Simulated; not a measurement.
# Charge state +1 of Cs_B in BP (F-43m), part 2 of 2

Wanted: the geometry of Cs_B at charge +1 in BP (F-43m), and the states that it brings. We take a cell of 54 host atoms with 1 B taken out and 1 Cs put in.

Plane-wave PAW DFT, r2SCAN; relaxation and single points of a defect supercell at fixed charge in a uniform background.

So far: Set-up; Geometry, r2SCAN.

## 3. Levels and charges at this geometry

Level of this step: plane-wave PAW DFT, r2SCAN; single point of a charged defect supercell on the structure relaxed with r2SCAN; PAW set soft_1.

This run also reports how far each state near the gap is spread, and the spin density at the nuclei.

qp1_M3.point/input.yaml reads:

```yaml
crystal:
  checkpoint: "../qp1_M3.relax.run"
  host: checkpoint
total_charge: 1
basis:
  ecutwfc: 500
  xc_grid: 2
hamiltonian:
  xc: r2scan
  pseudopotentials: { kind: paw, paw: { folder: soft_1 } }
kpoints:
  mp_grid: { grid: [2, 2, 2], shift: [0.5, 0.5, 0.5] }
magnetization:
  spin_polarized: true
  initial_magnetization: 3
  spin_locking: { lock_magnetization: hard }
scf:
  occupations: { method: fixed }
  max_iter: 80
output:
  forces: true
  eigenvalues: true
  charged_corrections:
    epsilon: 9.31
    static_epsilon: 9.42
    defect_position: [0.666667, 0.333333, 0.666667]
  eigenstates: { localisation: true }
  populations: true
  efg: {}
  band_densities: [{ bands: [v1, v1] }, { bands: [c1, c1] }]
  write_density: true
  write_potential: true
  volumetric_format: npy
checkpoint:
  read: "../qp1_M3.relax.run"
  write: "../qp1_M3.point.run"
  compress: false
  write_wavefunctions: false
  write_every: 100000
```

Run with:

```bash
$ dft run input.yaml --threads 4 --pin off --max-ram 7536MiB --backend cpu --events-out ev --progress --plain --runs-dir out
```

Numbers of over 12 decimals in the logs are rounded to 6 here.

What it wrote:

```text
[...]
crystal.checkpoint: the structure is that of <dir>, a `relax` run, at its step 9: its result, under r2scan at a charge of 1 e; 54 atoms read, 0 with a starting moment; crystal.structure_sha256 for this input is
Cs: output.efg is read without spin–orbit coupling, which moves field gradients at and beside such atoms by some per cent and up to a factor of two; PAW files take it under magnetization.noncollinear and magnetization.spin_orbit
[...]
Crystal: 54 atoms, lattice volume = 630.129 Å³
Basis set: ecut = 500 eV, 16049 PW (Γ), exchange–correlation on 144×144×144 points (8 copies of the dense FFT grid, shifted against one another)
Bands: 166, of which v1, the nominal top of the filled ones, is band 111 counted from 1 (110 counted from 0)
Symmetry: 1 space group operations
[...]
k-points: 4 of 8 (time reversal used)
[...]
Stability of the state it starts from, as read at its close in the collinear treatment: not read, because the mixer in use, unlike msr1, does not test its closes by its own steps (another_mixer); its run was given moments
Starting moments: Σ|m| = 3 μB on 54 of 54 sites; this step starts from the density that it was given
[...]
SCF iter   1: F=—  HF=-30278.403844 eV  |F-HF|=—  |Δ(HF+E_count)|=         —  Δρ=5.20e-7 (↑5.07e-7 ↓5.20e-7)  dr2=4.43e-9  dr2_τ=3.54e-11  dr2_m=5.64e-11  M=3.000 μB ∫|m|=3.156 μB  β_m=1.20  ethr=6.35e-12  ⟨swp⟩=3.8  Hψ=3121  notcnv=0
[...]
SCF iter   2: F=-30278.403844 eV  HF=-30278.403844 eV  |F-HF|=1.15e-9  |Δ(HF+E_count)|=   1.18e-9  Δρ=3.86e-7 (↑3.81e-7 ↓3.86e-7)  dr2=2.47e-9  dr2_τ=1.95e-11  dr2_m=8.22e-12  M=3.000 μB ∫|m|=3.156 μB  ethr=2.00e-12  ⟨swp⟩=8.0  Hψ=5779  notcnv=0
SCF 1 converged in 2 iterations: F = -30278.403844 eV  dr2 = 2.47e-9
[...]
this state was not tested for a lower state beside it, because the mixer in use, unlike msr1, does not test its closes by its own steps (another_mixer; see scf.mixing.algorithm and scf.lower_state_search)
SCF converged after 2 iterations
Magnetization: 3.0000 μB (112.0000 up, 109.0000 down)
Absolute magnetization: 3.1586 μB (∫|ρ↑−ρ↓|, with the PAW one-centre terms)
[...]
Per-site moments (μB) at R_I (Å): [(0.00212829, 0.807224), (0.018730, 0.804755), (0.00266732, 0.807377), [... 51 left out ...]
Free energy (F): -30278.403844 eV
[...]
Internal energy: -30278.403844 eV  (E = F + TS)
E sigma→0 (E₀):  -30278.403844 eV
Fermi energy:    10.362101 (↑ 10.362101, ↓ 9.762736) eV
[...]
--- Forces (eV/Å), atoms counted from 1 ---
  atom   1  B     -0.00201407     0.00067530     0.00038088
  atom   2  P      0.00183089     0.00300176     0.00011845
  [... 19 atoms left out ...]
  atom  22  P      0.00756967     0.00031960     0.00325737
  [... 1 atom left out ...]
  atom  24  P      0.00376761     0.00028826    -0.00688651
  atom  25  B     -0.00127356     0.00292841     0.00371632
  [... 2 atoms left out ...]
  atom  28  P     -0.00735774     0.00039178    -0.00557574
  atom  29  B     -0.00257698    -0.00060759     0.00249176
  [... 5 atoms left out ...]
  atom  35  B     -0.00132913     0.00218985    -0.00229104
  [... 4 atoms left out ...]
  atom  40  P     -0.00090255    -0.00196780     0.00050616
  atom  41  B     -0.00462466    -0.00480593     0.00065702
  [... 3 atoms left out ...]
  atom  45  B     -0.00136304    -0.00177998    -0.00545723
  [... 1 atom left out ...]
  atom  47  Cs     0.00028566    -0.01250804     0.00082989
  [... 7 atoms left out ...]
  max |Σ_I F_I| component: 2.99e-3 eV/Å
--- PAW observables at the nuclei: V_zz in 10²¹ V/m², potentials from the cell's mean, atoms counted from 1 ---
  [... 42 lines on atoms farther from the defect left out ...]
  atom  22  P  V_zz =    +1.464925   η = 0.0029   by run symmetry: allowed
            electrostatic potential = -1496.169084 V   contact ρ = 16086.090055 e/Å³   contact ρ_s (e/Å³): all electrons +1.828966, valence +1.692263
  [... 2 lines on atoms farther from the defect left out ...]
  atom  24  P  V_zz =    +0.330631   η = 0.0954   by run symmetry: allowed
[...]
atom  25  B  V_zz =    +0.219848   η = 0.1528   by run symmetry: allowed
[...]
atom  28  P  V_zz =    +0.328421   η = 0.1131   by run symmetry: allowed
[...]
atom  29  B  V_zz =    +0.232763   η = 0.0131   by run symmetry: allowed
[...]
atom  35  B  V_zz =    +0.219522   η = 0.1625   by run symmetry: allowed
[...]
atom  40  P  V_zz =    +0.331555   η = 0.0979   by run symmetry: allowed
[...]
atom  41  B  V_zz =    +0.232374   η = 0.0055   by run symmetry: allowed
[...]
atom  45  B  V_zz =    +0.232722   η = 0.0037   by run symmetry: allowed
[...]
atom  47  Cs V_zz =    +0.308619   η = 0.1223   by run symmetry: allowed
[...]
--- Charged-cell corrections in eV (Makov–Payne, q = +1.000 e, ε = 9.310 of the electrons, 9.420 with the ions) ---
[...]
E_corr1          = +0.260537  (monopole, q²α_M/2εL)
  F Makov-Payne    = n/a  (the rows are of the electrons' constant alone; dft place-levels tells what screens the charge)
[...]
--- Band table (eV; the first three rows and the last of 8) ---
[...]
[... further k-points left out ...]
--- Löwdin populations: 54 sites ---
  site symbol       q [e]    m [muB]
     0      B      3.6331     0.0056
     1      P      4.2304    -0.0051
  [... 19 atoms left out ...]
    21      P      4.4647     0.4309
  [... 1 atom left out ...]
    23      P      4.4873     0.3702
    24      B      3.6733     0.0790
  [... 2 atoms left out ...]
    27      P      4.4873     0.3699
    28      B      3.6730     0.0676
  [... 5 atoms left out ...]
    34      B      3.6735     0.0790
  [... 4 atoms left out ...]
    39      P      4.4871     0.3700
    40      B      3.6731     0.0677
  [... 3 atoms left out ...]
    44      B      3.6731     0.0676
  [... 1 atom left out ...]
    46     Cs      7.9236     0.0736
  [... 7 atoms left out ...]
  spilling = 0.009921 (of n_electrons = 221.000000)
--- Band densities, each state counted as filled ---
  window                                       electrons  max residual (eV)  cut levels
  bands: [v1, v1]                    1.000000 + 1.000000             1.5e-5           0
  bands: [c1, c1]                    1.000000 + 1.000000             1.6e-5           0
```

The job ended after 55 s (4 threads of Arm Neoverse V2, shared host; peak memory 3 GiB).

From eigenstates.tsv, first k-point; energies on the run's zero. The participation number counts the atoms that a state is spread over, of 54; bands count from 0.

```
spin  band  energy (eV)  occupation  participation  largest share on  share
down   103        8.538        1.00           28.9                B5   0.06
down   104        8.595        1.00           43.8               B11   0.04
down   105        8.595        1.00           43.8               B43   0.04
down   106        9.172        1.00           47.6               P48   0.03
down   107        9.172        1.00           47.6               P40   0.03
down   108        9.261        1.00           13.5               P24   0.14
down   109       10.408        0.00           11.2               P22   0.26
down   110       10.549        0.00           21.5               P28   0.12
down   111       10.550        0.00           21.5               P24   0.15
down   112       11.607        0.00           49.3               P40   0.03
down   113       11.607        0.00           49.3               P24   0.04
  up   106        8.577        1.00           26.8               P28   0.09
  up   107        9.041        1.00           44.5               P28   0.05
  up   108        9.041        1.00           44.5               P40   0.05
  up   109        9.643        1.00           11.8               P22   0.25
  up   110        9.935        1.00           23.8               P40   0.11
  up   111        9.936        1.00           23.7               P24   0.14
  up   112       11.557        0.00           50.0               P40   0.03
  up   113       11.557        0.00           50.0               P24   0.03
  up   114       11.672        0.00           49.9               P22   0.04
  up   115       11.913        0.00           45.3               P46   0.03
  up   116       11.914        0.00           45.3               P30   0.03
```

Under r2SCAN at the first k-point of a 2×2×2 shifted mesh, the highest filled state is spin up, spread over 24 of 54 atoms, and the lowest empty one, 0.47 eV above it, is spin down, spread over 11 of 54 atoms.

Valence electrons by atom (Löwdin), nearest atoms first, with the excess over far atoms of the same element, which can also hold differences between inequivalent host sites (the log counts sites from 0):

```
atom  distance from the centre (Å)  electrons  excess
Cs47                          0.04      7.924       -
 P22                          2.67      4.465   0.210
 P28                          2.71      4.487   0.232
 P24                          2.71      4.487   0.232
 P40                          2.72      4.487   0.232
 B29                          3.24      3.673   0.043
 B45                          3.24      3.673   0.043
 B35                          3.24      3.673   0.044
```

The largest moments in the atoms' spheres: P22 0.13, P24 0.12, P40 0.12, P28 0.12, Cs47 0.07, B9 0.04 μB.

Contact couplings A = (2/3) μ0 ge μB gN μN ρs / (2S h), for each element's most abundant magnetic isotope:

```
atom  isotope  distance from the centre (Å)  contact spin density (e/Å³)  A (MHz)
 P22      31P                          2.67                         1.83    163.6
 P40      31P                          2.72                         1.81    162.0
 P28      31P                          2.71                         1.81    161.9
 P24      31P                          2.71                         1.81    161.7
Cs47    133Cs                          0.04                         1.97     57.6
 P20      31P                          4.94                        0.642     57.4
 P34      31P                          4.94                        0.641     57.4
  P4      31P                          4.94                        0.641     57.3
 P32      31P                          4.94                        0.517     46.2
  P2      31P                          4.94                        0.516     46.2
```

Spin density in the ac plane at fractional y = 0.333, through the centre, with atoms of B and Cs within 0.45 Å of it.

Ten even steps from '0' (-0.005 e/Å³) to '9' (0.062 e/Å³), each cell a mean:
```
100000111221112212221110001
000011111222234432221111100
000011121111123332111111110
000001121111111221111111111
100000111111111101111111111
110001111111112211221111111
231001221211112321232111121
365201464221111220012111122
279510489411222111011112221
136641366410134311232112331
001232233200024531233112432
000011221000112442111112332
011100111001110122111111221
001100111100110011111111121
110000011110000001111111121
253100111111001243221111122
399521111111112479521111111
268742111111122367631112111
123321111000112223321111111
001000231000001320001001110
000001464101101353100000000
000001488301110278410000000
000001379510110148731000000
000000123310000012321100000
```
Columns run along a (9.6 Å), rows up along c (9.6 Å). Atoms in or near the plane, at fractional coordinates: B at (0.00, 0.00), B at (0.00, 0.33), B at (0.00, 0.67), B at (0.33, 0.00), B at (0.33, 0.33), B at (0.33, 0.67), B at (0.67, 0.00), B at (0.67, 0.33), Cs at (0.67, 0.67).

Electrostatic potential energy in the ac plane at fractional y = 0.333, through the centre, with atoms of B and Cs within 0.45 Å of it. With pseudopotentials it is smooth inside the atoms' cores, unlike the true potential.

Values in eV, 13 rows by 16 columns, each cell a mean:
```
-22  -4   1  -6  -3 -18 -10   5   1   4 -10 -19   2  -3  -3  -6
  8   9   4 -16 -10   6   9  10   8   8  10   9   9  -2 -18  -2
  9  12  11   6   1   7  12  11   6  -2  -1   7  11  10   3   2
-11   9  11   8 -13 -16   6  11   4 -13 -14 -11   4  11   6 -18
-29  -5   4   2  -7 -28 -13   9   8  -6 -14 -14  -9   8   9 -12
  1   5   0 -19  -8   3   3   4   4   6  -2  -9  -6   6   7   3
  3   9   9   0  -4   7  10   7   1   5  10   9   9  10   9   2
  1   9  11   9  -4  -4   9  11   8   2  -4   7  12  12   7  -5
-28   0   7   6 -12 -31 -11   7   7  -2 -29 -21   6   7   5 -23
-12  -1  -1 -15  -3  -6  -5   3 -12  -8  -4 -11   3  -7 -12  -1
  9  11   7  -9  -9   7  10   9  -3 -13   3  10  10   3 -12  -2
  8  12  12   8   1   4  10  10   9   3   1  10  12  11   6   1
-21   5  10   8 -17 -26  -2   5   4  -4 -28 -14   8  10   5 -25
```
Columns run along a (9.6 Å; values clipped at the 3rd and 97th percentile), rows up along c (9.6 Å). Atoms in or near the plane, at fractional coordinates: B at (0.00, 0.00), B at (0.00, 0.33), B at (0.00, 0.67), B at (0.33, 0.00), B at (0.33, 0.33), B at (0.33, 0.67), B at (0.67, 0.00), B at (0.67, 0.33), Cs at (0.67, 0.67).

Valence density in the ac plane at fractional y = 0.333, through the centre, with atoms of B and Cs within 0.45 Å of it. It is the smooth field of the valence electrons, not physical close to the nuclei.

Values in e/Å³, 13 rows by 16 columns, each cell a mean:
```
0.6 0.7 0.6 0.6 0.7 0.6 0.6 0.5 0.5 0.5 0.6 0.6 0.7 0.6 0.6 0.7
0.3 0.3 0.4 0.6 0.6 0.4 0.2 0.2 0.3 0.3 0.2 0.2 0.3 0.5 0.6 0.6
0.3 0.1 0.1 0.4 0.7 0.4 0.1 0.1 0.3 0.6 0.6 0.2 0.1 0.2 0.5 0.6
0.5 0.3 0.2 0.3 0.6 0.6 0.3 0.1 0.4 1.0 0.7 0.9 0.4 0.1 0.3 0.7
0.6 0.7 0.5 0.5 0.7 0.6 0.6 0.3 0.2 0.8 0.5 0.5 0.9 0.2 0.3 0.6
0.5 0.5 0.6 0.6 0.6 0.5 0.5 0.5 0.4 0.3 0.6 0.9 0.7 0.3 0.3 0.5
0.4 0.2 0.2 0.5 0.6 0.4 0.2 0.3 0.5 0.5 0.2 0.2 0.2 0.2 0.3 0.5
0.5 0.2 0.1 0.3 0.6 0.6 0.2 0.1 0.3 0.6 0.6 0.3 0.1 0.1 0.3 0.6
0.6 0.5 0.3 0.4 0.6 0.5 0.6 0.4 0.3 0.6 0.6 0.6 0.4 0.3 0.5 0.7
0.6 0.6 0.7 0.6 0.7 0.6 0.6 0.6 0.6 0.7 0.7 0.6 0.6 0.6 0.6 0.7
0.3 0.2 0.3 0.6 0.6 0.4 0.2 0.3 0.5 0.6 0.5 0.2 0.2 0.4 0.6 0.5
0.3 0.1 0.1 0.4 0.7 0.5 0.2 0.1 0.3 0.6 0.6 0.3 0.1 0.1 0.5 0.7
0.5 0.4 0.2 0.3 0.6 0.6 0.5 0.4 0.4 0.6 0.6 0.5 0.3 0.2 0.4 0.6
```
Columns run along a (9.6 Å), rows up along c (9.6 Å). Atoms in or near the plane, at fractional coordinates: B at (0.00, 0.00), B at (0.00, 0.33), B at (0.00, 0.67), B at (0.33, 0.00), B at (0.33, 0.33), B at (0.33, 0.67), B at (0.67, 0.00), B at (0.67, 0.33), Cs at (0.67, 0.67).

From the caveats of place-levels on the r2SCAN run of this state at a 2×2×2 shifted mesh, each cut to its opening words:

- charge +1 (3 μB): how wide its charge is, is not read beside other atoms or cores, and a band state would take no correction
- charge +1 (3 μB): its alignment with the host at atomic sites is doubtful: the mean over the far sites moves by -0.1165 eV from their farther parts to their nearer, more than [...]
- charge +1 (3 μB): flagged: stability check not made

## 4. Results

| Quantity | Value |
| --- | --- |
| charge | +1 |
| total moment | 3.00 μB, locked in the input |
| energy over the lowest state of this charge, uncorrected | 0.16 eV |
| energy gained in the first finished relaxation of this state as set up | 21.67 eV, from the randomly displaced start |
| largest displacement from the ideal sites | 0.75 Å |
| neighbours of Cs47 | P 2.70, P 2.70, P 2.70, P 2.71, B 3.21, B 3.21, B 3.21, B 3.24, B 3.24, B 3.24, B 3.25, B 3.25, B 3.25, B 3.27 Å |
| correction by place-levels, image charge and alignment (r2SCAN) | 0.68 eV |
| move of Cs47 off its site | 0.04 Å |
| highest filled state at the first k-point | spin up, spread over 24 of 54 atoms |
| lowest empty state at the first k-point | 0.47 eV above it, spin down, spread over 11 of 54 atoms |
| largest contact hyperfine coupling | 164 MHz (31P, P22) |

In words: At charge +1 the cell relaxes by 21.67 eV from its start (a figure that depends in part on that start) in its first finished relaxation; after the last one (r2SCAN) atoms stand up to 0.75 Å from the ideal sites; at the first k-point the highest filled state is spread over 24 of 54 atoms and the lowest empty one lies 0.47 eV above it. place-levels (r2SCAN) holds charge +1 at 1 μB (lowest) and 3 μB (0.16 eV over the lowest), and puts (+1/0) at 0.56 eV above the valence top, with a gap of 1.41 eV. Another run of this charge, with another spin or start, lies 0.16 eV lower under r2SCAN at a 2×2×2 shifted mesh, a margin that sampling or further relaxation can turn. The energy fell by 21.668 eV from the randomly displaced start; against the sites as typed, P40 ends farthest off, by 0.75 Å, once the mean shift is taken out. Limits: r2SCAN makes the gap too small and tends to spread out bound carriers; spin–orbit coupling, which can matter with heavy atoms, is left out.

[Logs are printed without paths, hosts, clocks, repeated set-up lines and the standing remarks that a program may print on its own settings, such as how far it seeks lower states.]

[Hosts, paths, dates, database ids (printed as entryN), source tags and the programs' standing remarks are cut or masked in the printed files.]

[A defect's name tells the site on which it was built; relaxed atoms can leave that site.]

[For some hosts the program warned that the k-mesh of the response run may be too coarse for force constants and the static dielectric constant; such warnings are not shown here.]
